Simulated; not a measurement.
# MoS2 (model structure) sheet: optical absorption, part 2 of 2

A sheet has no bulk dielectric constant, so the results for MoS2 (model structure) are given per area. The structure is a model built here, which may or may not match a known phase.

DFT, PBE, plane-wave PAW, default files, scalar-relativistic, independent-particle optical response without local fields.

So far. Step 3 (Ground state and bands): There is a gap, 1.66 eV on the path, so no carriers' term is needed.

### 4. Spectrum

With the density converged, the vertical transitions are summed over the zone.

This step: DFT, PBE, plane-wave PAW, default files, scalar-relativistic, independent-particle optical response without local fields.

Contents of input.yaml:

```yaml
crystal:
  lattice:
    - [3.1847449197, -5.9e-09, 0.0]
    - [-1.5923724547, 2.758070008, 0.0]
    - [0.0, 0.0, 18.13]
  atoms:
    - { symbol: Mo, position: [0.0, 0.0, 0.5000000411] }
    - { symbol: S, position: [0.3333333333, 0.6666666667, 0.5861968838] }
    - { symbol: S, position: [0.3333333333, 0.6666666667, 0.4138031162] }
kpoints:
  mp_grid: { grid: [10, 10, 1] }
scf:
  occupations: { method: fixed }
hamiltonian:
  xc: pbe
  pseudopotentials: { kind: paw }
output:
  optics:
    e_range: [0, 10]
    de: 0.05
    sigma: 0.1
    nscf_kmesh: { grid: [18, 18, 1] }
    bands: { spectra_wanted_up_to: 10 }
```

Run with:

```console
$ dft run input.yaml --threads 4 --pin off --max-ram 8192MiB --backend cpu --events-out ev --progress --plain --runs-dir out
```

Numbers of over 12 decimals in the logs are rounded to 6 here.

The program printed:

```text
[...]
Crystal: 3 atoms, lattice volume = 159.249 Å³
Basis set: ecut = 420 eV, 3121 PW (Γ)
Bands: 17, of which v1, the nominal top of the filled ones, is band 13 counted from 1 (12 counted from 0)
Symmetry: 12 space group operations
[...]
k-points: 14 of 100 (time reversal used)
[...]
SCF iter   1: F=—  HF=-6762.807975 eV  |F-HF|=—  |Δ(HF+E_count)|=         —  Δρ=3.15e-3  dr2=4.88e-3  ethr=1.77e-3  ⟨swp⟩=5.9  Hψ=1245  notcnv=0  defer=25
[...]
SCF iter   9: F=-6762.816223 eV  HF=-6762.816223 eV  |F-HF|=3.64e-12  |Δ(HF+E_count)|=   1.26e-9  Δρ=6.46e-8  dr2=3.70e-12  ethr=1.00e-12  ⟨swp⟩=5.9  Hψ=1353  notcnv=0
SCF 1 converged in 9 iterations: F = -6762.816223 eV  dr2 = 3.70e-12
[...]
output.optics: what the bands over the 32 summed would add to eps1, eps2 and the energy-loss function is held between a lower and an upper bound (11 Lanczos steps). eps1, eps2 and their loss function (loss_summed_bands) are given on every row as the summed bands alone make them. Along an axis, on a row where the two bounds hold the loss function to about 1 % of the greater of itself and 0.5 % of |1/eps|, its cell (loss_completed) is given, with the completed eps1 and eps2 that it is formed of (a cell that is left empty reads nan in the table and null in the record). The two bounds hold it so along every axis on all 201 rows up to 10.000 eV. [rest of the remark cut]
SCF converged after 9 iterations
Free energy (F): -6762.816223 eV
[...]
Internal energy: -6762.816223 eV  (E = F + TS)
E sigma→0 (E₀):  -6762.816223 eV
Fermi energy:    -0.497216 eV
[...]
--- Band table (eV; the first three rows and the last of 14) ---
  k-point 0: bands = [... 9 lower, -2.2625, -2.0015, -2.0015, -0.4972, 2.2563, 2.2563, 2.5039, 2.5039]
  k-point 1: bands = [... 9 lower, -2.8811, -2.2287, -1.6140, -0.5771, 2.0884, 2.1344, 2.3426, 2.5057]
  k-point 2: bands = [... 9 lower, -2.7206, -2.5431, -1.6434, -0.9448, 1.7033, 2.0051, 2.1586, 3.0227]
  k-point 13: bands = [... 9 lower, -3.9542, -3.4553, -2.5220, -0.6328, 1.2966, 2.5946, 2.8865, 4.2793]
```

Wall time 11 s (4 threads of Intel Xeon Platinum 8375C at 2.90GHz (Ice Lake), shared host); peak memory 0.88 GiB; 42 s of CPU time.

This step gave:

| Item | Value |
| --- | --- |
| static polarisability along x | 7.335 Å |
| onset (0.5 % absorbance, or the direct gap if higher) | 1.675 eV |
| strongest absorbance peak | 2.850 eV |
| peak absorbance | 29.40 % |
| least direct gap on the mesh | 1.675 eV |
| bands summed | 32 |
| spectra valid up to | 13.12 eV |
| program's estimate of the k-sum error in Im epsilon | 0.08 % |
| electrons in the f-sum | 18.47 |

The absorbance of the free sheet, E ∥ x or y has structure finer than the step of the table below, so its rows give means over 0.5 eV, whole bins alone (the curve runs from 0 to 10 eV). Peaks (eV: height): 2.85: 29.4, 4.35: 18.9, 6.25: 16.3, 7.70: 9.85.

Absorbance of the free sheet, E ∥ x or y against photon energy; means over each step:

| photon energy (eV) | absorbance of the free sheet, E ∥ x or y (%) |
| --- | --- |
| 1.0 | 0 |
| 1.5 | 0.740 |
| 2.0 | 4.59 |
| 2.5 | 13.1 |
| 3.0 | 19.8 |
| 3.5 | 14.9 |
| 4.0 | 15.0 |
| 4.5 | 16.7 |
| 5.0 | 15.5 |
| 5.5 | 12.6 |
| 6.0 | 14.8 |
| 6.5 | 11.2 |
| 7.0 | 8.80 |
| 7.5 | 9.03 |
| 8.0 | 4.73 |
| 8.5 | 4.38 |
| 9.0 | 8.16 |
| 9.5 | 9.25 |

Im polarisability per area, E ∥ x or y against photon energy; read off at these points:

| photon energy (eV) | Im polarisability per area, E ∥ x or y (Å) |
| --- | --- |
| 1.250 | 0 |
| 1.500 | 0.0297 |
| 1.750 | 3.68 |
| 2.000 | 3.77 |
| 2.250 | 3.70 |
| 2.500 | 7.70 |
| 2.750 | 20.8 |
| 2.850 | 24.1 |
| 3.000 | 13.3 |
| 3.250 | 6.02 |
| 3.500 | 8.68 |
| 3.550 | 8.97 |
| 3.750 | 7.61 |
| 4.000 | 6.29 |
| 4.250 | 7.99 |
| 4.350 | 8.50 |
| 4.500 | 7.04 |
| 4.750 | 5.69 |
| 5.000 | 5.69 |
| 5.250 | 5.27 |
| 5.500 | 3.61 |
| 5.750 | 4.85 |
| 6.000 | 4.69 |
| 6.250 | 4.94 |
| 6.500 | 2.59 |
| 6.750 | 2.54 |
| 7.000 | 2.54 |
| 7.250 | 1.68 |
| 7.500 | 2.00 |
| 7.750 | 1.99 |
| 8.000 | 0.788 |
| 8.250 | 0.873 |
| 8.500 | 0.770 |
| 8.750 | 1.07 |
| 9.000 | 1.68 |
| 9.250 | 1.60 |
| 9.500 | 1.79 |
| 9.750 | 1.60 |
| 10.000 | 1.86 |

The Re polarisability per area, E ∥ x or y by photon energy:

| photon energy (eV) | Re polarisability per area, E ∥ x or y (Å) |
| --- | --- |
| 0.00 | 7.34 |
| 0.25 | 7.38 |
| 0.50 | 7.53 |
| 0.75 | 7.79 |
| 1.00 | 8.22 |
| 1.25 | 8.94 |
| 1.50 | 10.5 |
| 1.75 | 11.9 |
| 2.00 | 10.5 |
| 2.25 | 12.0 |
| 2.50 | 18.6 |
| 2.75 | 11.6 |
| 3.00 | -6.58 |
| 3.25 | 1.05 |
| 3.50 | 2.22 |
| 3.75 | 0.127 |
| 4.00 | 0.720 |
| 4.25 | 1.12 |
| 4.50 | -1.63 |
| 4.75 | -1.17 |
| 5.00 | -0.777 |
| 5.25 | -2.84 |
| 5.50 | -1.07 |
| 5.75 | -1.06 |
| 6.00 | -1.53 |
| 6.25 | -2.05 |
| 6.50 | -2.95 |
| 6.75 | -1.75 |
| 7.00 | -2.11 |
| 7.25 | -1.11 |
| 7.50 | -1.50 |
| 7.75 | -2.12 |
| 8.00 | -1.21 |
| 8.25 | -0.776 |
| 8.50 | -0.282 |
| 8.75 | 0.340 |
| 9.00 | 0.137 |
| 9.25 | 0.128 |
| 9.50 | 0.0985 |
| 9.75 | 0.300 |
| 10.00 | 0.862 |

### 5. Static response with local fields

A static field by perturbation theory: the induced potential is included, and the Born charges come with it.

This step: DFT, PBE, plane-wave PAW, default files, scalar-relativistic, static field response by perturbation theory with local fields.

input.yaml, the sections that differ from step 4:

```yaml
crystal:
  lattice:
    - [3.1847449197, -5.9e-09, 0.0]
    - [-1.5923724547, 2.758070008, 0.0]
    - [0.0, 0.0, 18.13]
  atoms:
    - { symbol: Mo, position: [0.0, 0.0, 0.5000000411] }
    - { symbol: S, position: [0.3333333333, 0.6666666667, 0.5861968838] }
    - { symbol: S, position: [0.3333333333, 0.6666666667, 0.4138031162] }
  periodic: [true, true, false]
dielectric: {}
# kpoints, scf, hamiltonian: as in step 4
# output: removed
```

The program printed:

```text
[...]
Warning: crystal.symmetry: narrowed to the stabiliser of the run's FFT grids — unitary ops 12 → 6. A dielectric: run reduces its k-points by its symmetry operations and, unless it solves one direction alone, fills in the field directions that it does not solve by them, which is exact only for operations that map its FFT grids onto themselves: under any other, a row that it fills in would bear another direction's share of the grids' error, or an atom's Born charges a like atom's. Excluded: 6 operations. The run can therefore solve more perturbations, solve them on more k-points, or both, and cost more. [rest of the remark cut]
[...]
Crystal: 3 atoms, lattice volume = 263.960 Å³
Basis set: ecut = 420 eV, 5237 PW (Γ), exchange–correlation on 48×48×432 points (8 copies of the dense FFT grid, shifted against one another)
Bands: 17, of which v1, the nominal top of the filled ones, is band 13 counted from 1 (12 counted from 0)
Symmetry: 12 space group operations
k-points: 31 of 100 (irreducible under 2 space group operations, time reversal used)
[...]
SCF iter   1: F=—  HF=-6762.806217 eV  |F-HF|=—  |Δ(HF+E_count)|=         —  Δρ=2.42e-3  dr2=4.72e-3  ethr=1.77e-3  ⟨swp⟩=7.8  Hψ=3605  notcnv=0  defer=58
[...]
SCF iter   9: F=-6762.816056 eV  HF=-6762.816056 eV  |F-HF|=2.78e-10  |Δ(HF+E_count)|=   3.56e-8  Δρ=2.42e-7  dr2=7.66e-11  ethr=1.00e-12  ⟨swp⟩=10.5  Hψ=4078  notcnv=0
SCF 1 converged in 9 iterations: F = -6762.816056 eV  dr2 = 7.66e-11
[...]
DFPT response loops at Γ: preconditioner auto → none (the input reference at scf.mixing.eps_inf says where Resta's filter doesn't serve); β = 0.50; Broyden in place of MSR1
── the response to a field inside a basis, on 12×12×1 k-points: an SCF that follows is theirs, and a resumed run solves both again ──
Bands: 14, of which v1, the nominal top of the filled ones, is band 13 counted from 1 (12 counted from 0)
k-points: 42
[...]
Eigensolver: Dense (42 Hₖ)
SCF iter   1: F=—  HF=-6762.809526 eV  |F-HF|=—  |Δ(HF+E_count)|=         —  Δρ=9.68e-5  dr2=4.40e-6  ethr=1.00e-1
[...]
SCF iter   4: F=-6762.809530 eV  HF=-6762.809530 eV  |F-HF|=4.62e-10  |Δ(HF+E_count)|=   1.20e-6  Δρ=3.33e-6  dr2=1.34e-8  ethr=4.48e-9
SCF 1 converged in 4 iterations: F = -6762.809530 eV  dr2 = 1.34e-8
[...]
SCF converged after 9 iterations
Free energy (F): -6762.816056 eV
[...]
Internal energy: -6762.816056 eV  (E = F + TS)
E sigma→0 (E₀):  -6762.816056 eV
Fermi energy:    -5.940617 eV
[...]
--- Band table (eV; the first three rows and the last of 31) ---
  k-point 0: bands = [... 9 lower, -7.7059, -7.4449, -7.4449, -5.9406, -3.1871, -3.1871, -2.9395, -2.9395]
  k-point 1: bands = [... 9 lower, -8.3245, -7.6721, -7.0574, -6.0205, -3.3550, -3.3090, -3.1008, -2.9377]
  k-point 2: bands = [... 9 lower, -8.1640, -7.9865, -7.0868, -6.3882, -3.7401, -3.4383, -3.2848, -2.4207]
  k-point 30: bands = [... 9 lower, -9.1464, -8.5992, -7.5951, -6.4517, -3.7605, -3.1461, -2.7538, -1.4290]
--- Dielectric response (ions clamped): 3 representative field directions + reference, inside a basis on a mesh of 144 k-points (Σ response iterations 15) ---
  ε∞ (high-frequency dielectric tensor):
        3.899459    -0.000000     0.000000
       -0.000000     3.899459     0.000000
        0.000000     0.000000     1.169414
  α∞ (the layer's polarisability for a field applied outside it; Å, Gaussian; ε∞ is over the cell's 30.051 Å):
        6.933714    -0.000000     0.000000
       -0.000000     6.933714     0.000000
        0.000000     0.000000     0.405134
  Born effective charges Z* (e; rows j = field, columns β = displacement):
    site 0:
        -0.99654    0.00000   -0.00000
         0.00000   -0.99654    0.00000
         0.00000    0.00000   -0.07040
    site 1:
         0.49827   -0.00000   -0.00000
        -0.00000    0.49827    0.00000
        -0.00000    0.00000    0.03520
    site 2:
         0.49827   -0.00000    0.00000
        -0.00000    0.49827   -0.00000
         0.00000   -0.00000    0.03520
  Z* charge neutrality: 1.206e-3 e pre-enforcement
  solved inside a basis spanned on kpoints, on 12×12×1 k-points transformed towards the longest dipole: ε∞ is read to err by 1.2e-2, Z* by 1.5e-2 e (field_mesh: kpoints solves on kpoints); Z* is corrected for what the basis lacks
```

It took 24 s on 4 threads; peak memory 1.1 GiB; 89 s of CPU time.

This step gave:

```
static polarisability along x : 6.934 Å
```

Polarisability per area with local fields (Å):

```
6.93 0.00 0.00
0.00 6.93 0.00
0.00 0.00 0.41
```

Diagonal elements. Born, by row:

| atom | Z*xx (e) | Z*yy (e) | Z*zz (e) |
| --- | --- | --- | --- |
| Mo1 | -0.997 | -0.997 | -0.07 |
| S2 | 0.498 | 0.498 | 0.035 |
| S3 | 0.498 | 0.498 | 0.035 |

The principal values of the polarisability per area with local fields are 0.41, 6.93 and 6.93 Å.

### 6. Summary of results

| Quantity | Value |
| --- | --- |
| gap on the path | 1.66 eV |
| least direct gap on the path | 1.68 eV |
| static polarisability along x | 7.34 Å |
| onset (0.5 % absorbance, or the direct gap if higher) | 1.68 eV |
| strongest absorbance peak | 2.85 eV |
| peak absorbance | 29.4 % |
| static polarisability along x (static response with local fields) | 6.93 Å |

**Reading.** At this level (PBE, independent particles) the MoS2 sheet has a static in-plane polarisability of 7.34 Å (6.93 Å with local fields) and absorbs 5.0 % of green light at normal incidence. The gap on the path, 1.66 eV, is indirect by a hair: the least direct gap lies 19 meV higher. Lines 0.1 eV wide carry a tail of absorption under the direct gap, past the threshold already at 1.58 eV. In the base run the highest peak of the absorbance is 29.4 % of normally incident light, at 2.85 eV (E ∥ x, up to 10 eV). With local fields and the functional's kernel the static response is 6.93 against 7.34 for independent particles (-5 %). In the base spectrum excitons and phonon-assisted transitions are missing, and so are local fields; PBE gaps are as a rule too small, which pulls the onset down and the polarisability up. In the base run ε includes the program's bounded estimate of what the bands above those summed add. In the base run the cell is 18.1 Å high, and the in-plane polarisability is (ε − 1) times that height over 4π; a run in another cell uses its own height.

[Logs are printed without paths, hosts, clocks, repeated set-up lines and the standing remarks that a program may print on its own settings, such as how far it seeks lower states.]

[Hosts, paths, dates, database ids (printed as entryN), source tags and the programs' standing remarks are cut or masked in the printed files.]
